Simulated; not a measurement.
# Screening in SrZrO3 (P4mm)

How strongly does SrZrO3 (P4mm) screen? Routes: perturbation theory, a sum over states and the RPA step of G0W0.

Program: an electronic-structure code. Level of theory: linear response on LDA, plane waves, PAW. Results are calculated unless marked as measured.

## Step 1: Set-up

Symmetry: P4mm, No. 99, tetragonal system. Conventional cell: a = 4.177 Å, b = 4.177 Å, c = 4.275 Å, α = 90.00°, β = 90.00°, γ = 90.00°. Sr has 12 O at 2.68 to 3.34 Å nearest. Zr has 6 O at 2.03 to 2.25 Å nearest. Nearest to O lie 2 Zr at 2.03 to 2.25 Å and 4 Sr at 2.97 Å. Nearest to O lie 2 Zr at 2.10 Å and 4 Sr at 2.68 to 3.34 Å. Farther neighbours and most contacts between anions are not listed.

Structure file:

```cif
data_structure
_symmetry_space_group_name_H-M 'P4mm'
_symmetry_Int_Tables_number 99
_cell_length_a 4.1769
_cell_length_b 4.1769
_cell_length_c 4.2750
_cell_angle_alpha 90.000
_cell_angle_beta 90.000
_cell_angle_gamma 90.000
_cell_volume 74.58
loop_
_atom_site_label
_atom_site_type_symbol
_atom_site_symmetry_multiplicity
_atom_site_Wyckoff_symbol
_atom_site_fract_x
_atom_site_fract_y
_atom_site_fract_z
_atom_site_occupancy
Sr1 Sr 1 b 0.50000 0.50000 0.55898 1
Zr1 Zr 1 a 0.00000 0.00000 0.00460 1
O1 O 1 a 0.00000 0.00000 0.47900 1
O2 O 2 c 0.50000 0.00000 0.95071 1
```

The cell and positions are those that the Materials Project relaxed with its own functionals (PBE, PBE+U or r2SCAN), kept fixed.

## Step 2: Response to a homogeneous field

The response to a uniform field gives ε∞, a yardstick for the screening that GW builds on its mesh.

This step: dielectric response by perturbation theory, LDA, plane waves, PAW; PAW set soft_1.

input.yaml reads:

```yaml
crystal:
  lattice:
    - [4.176861, 0.0, 0.0]
    - [0.0, 4.176861, 0.0]
    - [0.0, 0.0, 4.274988]
  atoms:
    - { symbol: Sr, position: [0.5, 0.5, 0.558984] }
    - { symbol: Zr, position: [0.0, 0.0, 0.004599] }
    - { symbol: O, position: [0.0, 0.0, 0.479002] }
    - { symbol: O, position: [0.5, 0.0, 0.950708] }
    - { symbol: O, position: [0.0, 0.5, 0.950708] }
kpoints:
  mp_grid: { grid: [6, 6, 6] }
hamiltonian:
  xc: lda
  pseudopotentials: { kind: paw, paw: { folder: soft_1 }, xc_functional: pbe }
scf:
  occupations: { method: fixed }
dielectric: {}
```

Started as:

```bash
> dft run input.yaml --threads 3 --pin off --max-ram 92160MiB --backend cuda --events-out ev --progress --plain --runs-dir out --devices 1 --max-vram 13GiB
```

Numbers of over 12 decimals in the logs are rounded to 6 here.

The log of the run:

```text
GPUs: using 1 of 1 available (devices: 1).
Engine: dft, x86_64-unknown-linux-gnu
Pseudopotentials: kind: paw
Pseudopotential: Sr, paw, valence charge 10, recommended cutoff 420 eV (normal), soft_1/Sr.paw
Pseudopotential: Zr, paw, valence charge 12, recommended cutoff 420 eV (normal), soft_1/Zr.paw
Pseudopotential: O, paw, valence charge 6, recommended cutoff 420 eV (normal), soft_1/O.paw
Functional definition: SPW92
  exchange = slater_x
  correlation = pw_c
device memory: the entry about to start is reckoned to put 2.3 GiB on a device that reports 38.6 GiB free (of which the cap on the GPU budget leaves the run 13.0 GiB)
GPU FFT provider: cuFFT
GPU libraries: cuBLAS 13.8.2, cuFFT 12.4.0, cuSOLVER 12.3.4
Crystal: 5 atoms, lattice volume = 74.582 Å³
Basis set: ecut = 420 eV, 1407 PW (Γ), exchange–correlation on 60×60×60 points (8 copies of the dense FFT grid, shifted against one another)
Bands: 25, of which v1, the nominal top of the filled ones, is band 20 counted from 1 (19 counted from 0)
Symmetry: 8 space group operations
k-points: 80 of 216 (irreducible under 2 space group operations, time reversal used)
Non-local potential: Sr, projectors of the file, l = 0: 3, l = 1: 2, l = 2: 2
Non-local potential: Zr, projectors of the file, l = 0: 3, l = 1: 2, l = 2: 2, l = 3: 1
Non-local potential: O, projectors of the file, l = 0: 2, l = 1: 2, l = 2: 1
PAW form: soft (Blöchl's): semilocal exchange-correlation on the pseudo side does not see the compensation charge
PAW frozen core: Sr, regenerated for the run's functional, and the local potential with it (the file was generated under x = pbe(κ = 0.804, μ = 0.219515), c = pbe(β = 0.066725))
PAW frozen core: Zr, regenerated for the run's functional, and the local potential with it (the file was generated under x = pbe(κ = 0.804, μ = 0.219515), c = pbe(β = 0.066725))
PAW frozen core: O, regenerated for the run's functional, and the local potential with it (the file was generated under x = pbe(κ = 0.804, μ = 0.219515), c = pbe(β = 0.066725))
PAW one-centre angular grid: Sr, 110 points (default); XC on 64 Gauss nodes
PAW one-centre angular grid: Zr, 590 points (default); XC on 64 Gauss nodes
PAW one-centre angular grid: O, 110 points (default); XC on 64 Gauss nodes
Initial density: superposition of atomic densities (chi_scale 0.1, normalization cell, long waves kept (reshape's long-wave potential 0.00 eV rms))
Initial wavefunctions: pseudopotential atomic-orbital guess
GPU buffer pool allocated for 27000 grid points (all kernels)
GPU transforms: local potential and band sums: pruned to the plane-wave sphere, on 27×27×30
Functional: x = slater, c = lda
SCF iter   1: F=—  HF=-9197.167559 eV  |F-HF|=—  |Δ(HF+E_count)|=         —  Δρ=5.83e-2  dr2=1.93e0  ethr=3.10e-3  ⟨swp⟩=5.6  Hψ=9664  notcnv=0  defer=170
preconditioner: auto → Resta (q_TF=auto, 2.459 Å⁻¹)  ε∞=4.3  [insulator: Δε(μ)=2.618 eV  Ē_g=12.879 eV  n_scr=18 (ndim 8)  ℏωp=23.6 eV  f_vac=0.000  ε∞_Penn≈4.3]
SCF iter   2: F=—  HF=-9196.810379 eV  |F-HF|=—  |Δ(HF+E_count)|=   3.57e-1  Δρ=2.54e-2  dr2=5.52e-1  ethr=3.10e-3  ⟨swp⟩=2.9  Hψ=4135  notcnv=0  defer=183
SCF iter   3: F=—  HF=-9196.726068 eV  |F-HF|=—  |Δ(HF+E_count)|=   8.43e-2  Δρ=1.41e-2  dr2=1.35e-1  ethr=1.38e-3  ⟨swp⟩=2.7  Hψ=3157  notcnv=0  defer=220
SCF iter   4: F=—  HF=-9196.700232 eV  |F-HF|=—  |Δ(HF+E_count)|=   2.58e-2  Δρ=3.33e-3  dr2=6.25e-3  ethr=3.38e-4  ⟨swp⟩=2.9  Hψ=3802  notcnv=0  defer=233
SCF iter   5: F=—  HF=-9196.702167 eV  |F-HF|=—  |Δ(HF+E_count)|=   1.93e-3  Δρ=3.80e-3  dr2=8.71e-3  ethr=1.56e-5  ⟨swp⟩=2.5  Hψ=3842  notcnv=0  defer=236
SCF iter   6: F=—  HF=-9196.700390 eV  |F-HF|=—  |Δ(HF+E_count)|=   1.78e-3  Δρ=2.87e-4  dr2=5.48e-5  ethr=1.56e-5  ⟨swp⟩=2.1  Hψ=3108  notcnv=0  defer=236
SCF iter   7: F=—  HF=-9196.700435 eV  |F-HF|=—  |Δ(HF+E_count)|=   4.42e-5  Δρ=6.05e-5  dr2=3.34e-6  ethr=1.37e-7  ⟨swp⟩=2.2  Hψ=3365  notcnv=0  defer=222
SCF iter   8: F=—  HF=-9196.700468 eV  |F-HF|=—  |Δ(HF+E_count)|=   3.33e-5  Δρ=9.93e-6  dr2=8.56e-8  ethr=8.36e-9  ⟨swp⟩=2.1  Hψ=3367  notcnv=0  defer=189
SCF iter   9: F=—  HF=-9196.700468 eV  |F-HF|=—  |Δ(HF+E_count)|=   8.94e-9  Δρ=2.64e-6  dr2=5.63e-9  ethr=2.14e-10  ⟨swp⟩=2.9  Hψ=3613  notcnv=0  defer=189
SCF iter  10: F=—  HF=-9196.700468 eV  |F-HF|=—  |Δ(HF+E_count)|=  6.84e-10  Δρ=4.62e-7  dr2=1.81e-10  ethr=1.41e-11  ⟨swp⟩=2.0  Hψ=2698  notcnv=0  defer=189
SCF iter  11: F=-9196.700468 eV  HF=-9196.700468 eV  |F-HF|=2.36e-11  |Δ(HF+E_count)|=  7.28e-12  Δρ=2.13e-7  dr2=3.54e-11  ethr=1.00e-12  ⟨swp⟩=11.0  Hψ=9417  notcnv=0
SCF 1 converged in 11 iterations: F = -9196.700468 eV  dr2 = 3.54e-11
  greatest PAW one-centre occupation: 0.994 electrons in one spin orbital (limit 2), on the Zr atom at site 1 (counted from 0), in its partial waves of l = 0
the response reads at least the filled bands of the reference SCF and the lowest empty band at each k-point, and that SCF's band table does not vouch for those bands. The notice of the band table in this run's record says why
device memory: the entry about to start is reckoned to put 0.1 GiB (of the 0.1 GiB reckoned in all, the device holds 0.1 GiB already) on a device that reports 38.0 GiB free (of which the cap on the GPU budget leaves the run 13.0 GiB)
device memory: the entry about to start is reckoned to put 1.1 GiB (of the 1.1 GiB reckoned in all, the device holds 0.1 GiB already) on a device that reports 38.0 GiB free (of which the cap on the GPU budget leaves the run 13.0 GiB)
DFPT response loops at Γ: preconditioner auto → none (the input reference at scf.mixing.eps_inf says where Resta's filter doesn't serve); β = 0.50; Broyden in place of MSR1
── the response to a field inside a basis, on 6×6×6 k-points: an SCF that follows is theirs, and a resumed run solves both again ──
device memory: the entry about to start is reckoned to put 0.2 GiB on a device that reports 39.7 GiB free (of which the cap on the GPU budget leaves the run 12.9 GiB)
GPU FFT provider: cuFFT
GPU libraries: cuBLAS 13.8.2, cuFFT 12.4.0, cuSOLVER 12.3.4
Bands: 21, of which v1, the nominal top of the filled ones, is band 20 counted from 1 (19 counted from 0)
k-points: 18 of 216 (time reversal used)
Initial density: handed on by an earlier stage of this run
Initial wavefunctions: pseudopotential atomic-orbital guess (no wavefunctions were taken with the density)
GPU buffer pool allocated for 27000 grid points (all kernels)
GPU transforms: band sums: pruned to the plane-wave sphere, on 27×27×30
Eigensolver: Dense (18 Hₖ)
SCF iter   1: F=—  HF=-9196.700608 eV  |F-HF|=—  |Δ(HF+E_count)|=         —  Δρ=4.72e-4  dr2=3.00e-5  ethr=1.00e-1
preconditioner: auto → Resta (q_TF=auto, 2.459 Å⁻¹)  ε∞=4.0  [insulator: Δε(μ)=3.582 eV  Ē_g=14.927 eV  n_scr=18 (ndim 8)  ℏωp=25.8 eV  f_vac=0.005  ε∞_Penn≈4.0]
SCF iter   2: F=—  HF=-9196.700600 eV  |F-HF|=—  |Δ(HF+E_count)|=   8.30e-6  Δρ=2.04e-4  dr2=1.02e-5  ethr=7.51e-8
SCF iter   3: F=—  HF=-9196.700598 eV  |F-HF|=—  |Δ(HF+E_count)|=   1.90e-6  Δρ=9.98e-5  dr2=1.25e-6  ethr=2.56e-8
SCF iter   4: F=-9196.700597 eV  HF=-9196.700597 eV  |F-HF|=6.70e-9  |Δ(HF+E_count)|=   3.19e-7  Δρ=4.01e-6  dr2=1.13e-8  ethr=3.11e-9
SCF 1 converged in 4 iterations: F = -9196.700597 eV  dr2 = 1.13e-8
device memory: the entry about to start is reckoned to put 0.1 GiB on a device that reports 49.7 GiB free (of which the cap on the GPU budget leaves the run 12.9 GiB)
device memory: the entry about to start is reckoned to put 1.2 GiB on a device that reports 55.8 GiB free (of which the cap on the GPU budget leaves the run 12.9 GiB)
DFPT response loops at Γ: mixed as the last ones told, above
SCF converged after 11 iterations
Free energy (F): -9196.700468 eV
Harris-Foulkes:  -9196.700468 eV  (|F-HF|=2.36e-11)
Internal energy: -9196.700468 eV  (E = F + TS)
E sigma→0 (E₀):  -9196.700468 eV
Fermi energy:    7.980586 eV
--- Per-component energies (eV) ---
  E_band       = -208.043479
  E_kinetic    = 1049.315362
  E_local      = -2375.527970  (includes V_loc(G=0)·N_el)
  E_nonlocal   = 475.102864
  E_hartree    = 763.636556
  E_xc         = -539.516329
  E_vxc        = -611.116669  (∫ρ·V_xc dr)
  E_paw        = -5904.916361  (= ΣΔE_a)
  E_vpaw       = -273.092361  (= ΣTr[D̂ρ^β])
  E_aug_tail   = 0.002312  (compensation charges beyond the density's cutoff)
  E_ewald      = -2665.752204
  E_core_change = 0.955299  (= ΣΔE_core)
  E_smearing   = -0.000000  (= −TS)
  E_closure    = -0.000000  (closes the sum)
  Σ components = -9196.700468   (vs F -9196.700468, Δ=0.00e0)
--- Band table (eV; the first three rows and the last of 80) ---
  k-point 0: bands = [... 16 lower, 6.9692, 7.4430, 7.4430, 7.6127, 11.2035, 11.7890, 11.7890, 12.0404, ... 1 higher]
  k-point 1: bands = [... 16 lower, 6.7406, 6.9714, 7.5053, 7.5053, 11.2761, 12.2318, 12.2318, 12.5593, ... 1 higher]
  k-point 2: bands = [... 16 lower, 6.4291, 6.4429, 7.5502, 7.5502, 11.4365, 13.1671, 13.1671, 13.7480, ... 1 higher]
  k-point 79: bands = [... 16 lower, 4.8691, 7.8388, 7.9694, 7.9694, 14.0866, 14.0866, 14.2663, 14.2988, ... 1 higher]
--- Dielectric response (ions clamped): 3 representative field directions + reference, inside a basis on a mesh of 216 k-points (Σ response iterations 18) ---
  ε∞ (high-frequency dielectric tensor):
        4.564700     0.000000    -0.000000
        0.000000     4.564700     0.000000
       -0.000000     0.000000     4.465896
  Born effective charges Z* (e; rows j = field, columns β = displacement):
    site 0:
         2.56377    0.00000   -0.00000
         0.00000    2.56377    0.00000
         0.00000    0.00000    2.43176
    site 1:
         5.80740    0.00000   -0.00000
         0.00000    5.80740    0.00000
        -0.00000    0.00000    5.57687
    site 2:
        -1.75003    0.00000   -0.00000
         0.00000   -1.75003    0.00000
        -0.00000    0.00000   -4.52042
    site 3:
        -4.72910    0.00000    0.00000
         0.00000   -1.89203    0.00000
         0.00000    0.00000   -1.74411
    site 4:
        -1.89203    0.00000    0.00000
         0.00000   -4.72910    0.00000
        -0.00000    0.00000   -1.74411
  Z* charge neutrality: 8.808e-3 e pre-enforcement
  solved inside a basis spanned on kpoints, on 6×6×6 k-points, its susceptibility summed on 10×10×10: ε∞ is read to err by 1.4e-2, Z* by 3.3e-2 e (field_mesh: kpoints solves on kpoints); Z* is corrected for what the basis lacks
```

Wall time 39 s (1 × NVIDIA H100 80GB HBM3 (shared by 6 runs) with 3 threads of AMD EPYC 7R13 (Zen 3), shared host); peak memory 1.5 GiB; 50 s of CPU time.

In the SCF lines HF is the Harris–Foulkes energy and dr2 the Hartree energy of the density residual, in eV; the loop may stop once dr2 is under the threshold and the program's other checks hold. Hψ counts applications of the Hamiltonian.

This step gave:

```yaml
stated_error_of_eps_infinity: 0.014
```

One over ε∞ averages 0.22, near the quarter of exact exchange in PBE0.

High-frequency dielectric tensor:

```
4.56 0.00 0.00
0.00 4.56 0.00
0.00 0.00 4.47
```

Born effective charge (e), principal values of the symmetric part by kind of site:

| atom | atoms with these values | low | middle | high | mean |
| --- | --- | --- | --- | --- | --- |
| Sr1 | 1 | 2.43 | 2.56 | 2.56 | 2.52 |
| Zr2 | 1 | 5.58 | 5.81 | 5.81 | 5.73 |
| O3 | 1 | -4.52 | -1.75 | -1.75 | -2.67 |
| O4 | 2 | -4.73 | -1.89 | -1.74 | -2.79 |

In full for Sr1:

```
2.56 0.00 0.00
0.00 2.56 0.00
0.00 0.00 2.43
```

## Step 3: Independent-particle spectrum

The independent-particle spectrum shows where the oscillator strength lies, before excitons and local fields.

This step: independent-particle optics on LDA, plane waves, PAW; PAW set soft_1.

Changes to input.yaml since step 2:

```diff
@@ -18,2 +18,4 @@
   occupations: { method: fixed }
-dielectric: {}
+  n_extra_bands: 51
+output:
+  optics: { e_range: [0, 25], de: 0.1, sigma: 0.2 }
```

The log of the run:

```text
[...]
GPUs: using 1 of 1 available (devices: 1).
[...]
GPU FFT provider: cuFFT
GPU libraries: cuBLAS 13.8.2, cuFFT 12.4.0, cuSOLVER 12.3.4
Crystal: 5 atoms, lattice volume = 74.582 Å³
Basis set: ecut = 420 eV, 1407 PW (Γ)
Bands: 71, of which v1, the nominal top of the filled ones, is band 20 counted from 1 (19 counted from 0)
Symmetry: 8 space group operations
[...]
k-points: 40 of 216 (time reversal used)
[...]
GPU buffer pool allocated for 27000 grid points (all kernels)
[...]
SCF iter   1: F=—  HF=-9197.162426 eV  |F-HF|=—  |Δ(HF+E_count)|=         —  Δρ=5.75e-2  dr2=1.86e0  ethr=3.10e-3  ⟨swp⟩=4.5  Hψ=10228  notcnv=0  defer=1844
[...]
SCF iter  11: F=-9196.700465 eV  HF=-9196.700465 eV  |F-HF|=0.00e0  |Δ(HF+E_count)|=  4.37e-11  Δρ=7.46e-8  dr2=3.40e-12  ethr=1.00e-12  ⟨swp⟩=14.3  Hψ=23878  notcnv=0
SCF 1 converged in 11 iterations: F = -9196.700465 eV  dr2 = 3.40e-12
[...]
Optics k sum: 0 of 40 k-points
Optics k sum: 2 of 40 k-points
[...]
Optics k sum: 40 of 40 k-points
[...]
SCF converged after 11 iterations
Free energy (F): -9196.700465 eV
[...]
Internal energy: -9196.700465 eV  (E = F + TS)
E sigma→0 (E₀):  -9196.700465 eV
Fermi energy:    7.980590 eV
[...]
--- Band table (eV; the first three rows and the last of 40) ---
  k-point 0: bands = [... 16 lower, 6.9692, 7.4430, 7.4430, 7.6127, 11.2035, 11.7890, 11.7890, 12.0404, ... 47 higher]
  k-point 1: bands = [... 16 lower, 6.7406, 6.9714, 7.5053, 7.5053, 11.2761, 12.2318, 12.2318, 12.5593, ... 47 higher]
  k-point 2: bands = [... 16 lower, 6.4291, 6.4429, 7.5502, 7.5502, 11.4365, 13.1671, 13.1671, 13.7480, ... 47 higher]
  k-point 39: bands = [... 16 lower, 4.8691, 7.8388, 7.9694, 7.9694, 14.0866, 14.0866, 14.2663, 14.2988, ... 47 higher]
```

The job ended after 27 s (1 × NVIDIA H100 80GB HBM3 (shared by 6 runs) with 3 threads; peak memory 1.5 GiB).

This step gave:

```yaml
eps_infinity_without_local_fields_xx_yy_zz: 4.745, 4.745, 4.712
electrons_in_the_f_sum_xx_yy_zz: 30.38, 30.38, 30.39
bands_in_the_explicit_sum_the_static_value_is_completed_to_all_bands: 71
```

The sum gives ε∞ = 4.75 and 4.71 without local fields.

The ε₂ has structure finer than the step of the table below, so its rows give means over 1 eV, whole bins alone (the curve runs from 0 to 25 eV). Peaks (eV: height): xx=yy 6.1: 8.51, 9.2: 5.02, 23.1: 3.33; zz 6.0: 10.4, 8.1: 6.19, 9.2: 5.67, 23.2: 2.94.

Independent particles, no local fields, Gaussian width 0.2 eV. The ε₂ by photon energy; means over each step:

| photon energy (eV) | xx=yy | zz |
| --- | --- | --- |
| 2 | 0 | 0 |
| 3 | 9.9e-4 | 0 |
| 4 | 0.795 | 0.187 |
| 5 | 4.00 | 4.35 |
| 6 | 7.56 | 8.23 |
| 7 | 4.92 | 3.73 |
| 8 | 3.78 | 5.01 |
| 9 | 4.64 | 4.82 |
| 10 | 4.02 | 3.80 |
| 11 | 2.34 | 1.85 |
| 12 | 1.42 | 1.03 |
| 13 | 0.736 | 0.654 |
| 14 | 0.832 | 0.816 |
| 15 | 1.10 | 1.24 |
| 16 | 1.12 | 1.21 |
| 17 | 1.01 | 1.14 |
| 18 | 1.00 | 0.946 |
| 19 | 1.04 | 0.992 |
| 20 | 1.19 | 1.36 |
| 21 | 1.87 | 2.20 |
| 22 | 2.04 | 2.07 |
| 23 | 2.93 | 2.63 |
| 24 | 1.52 | 1.17 |

(Part 1 of 2 ends here.)

[Paths, hosts, dates, memory and timing lines, banners, echoed tables and standing remarks are left out of the program output.]

[Logs are printed without paths, hosts, clocks, repeated set-up lines and the standing remarks that a program may print on its own settings, such as how far it seeks lower states.]

[Runs of the session that timed out or met a known fault of the program may be left out.]

[Cells called generated may have been cut or substituted from an entry of the Crystallography Open Database or the Materials Project.]

[Hosts, paths, dates, database ids (printed as entryN), source tags and the programs' standing remarks are cut or masked in the printed files.]
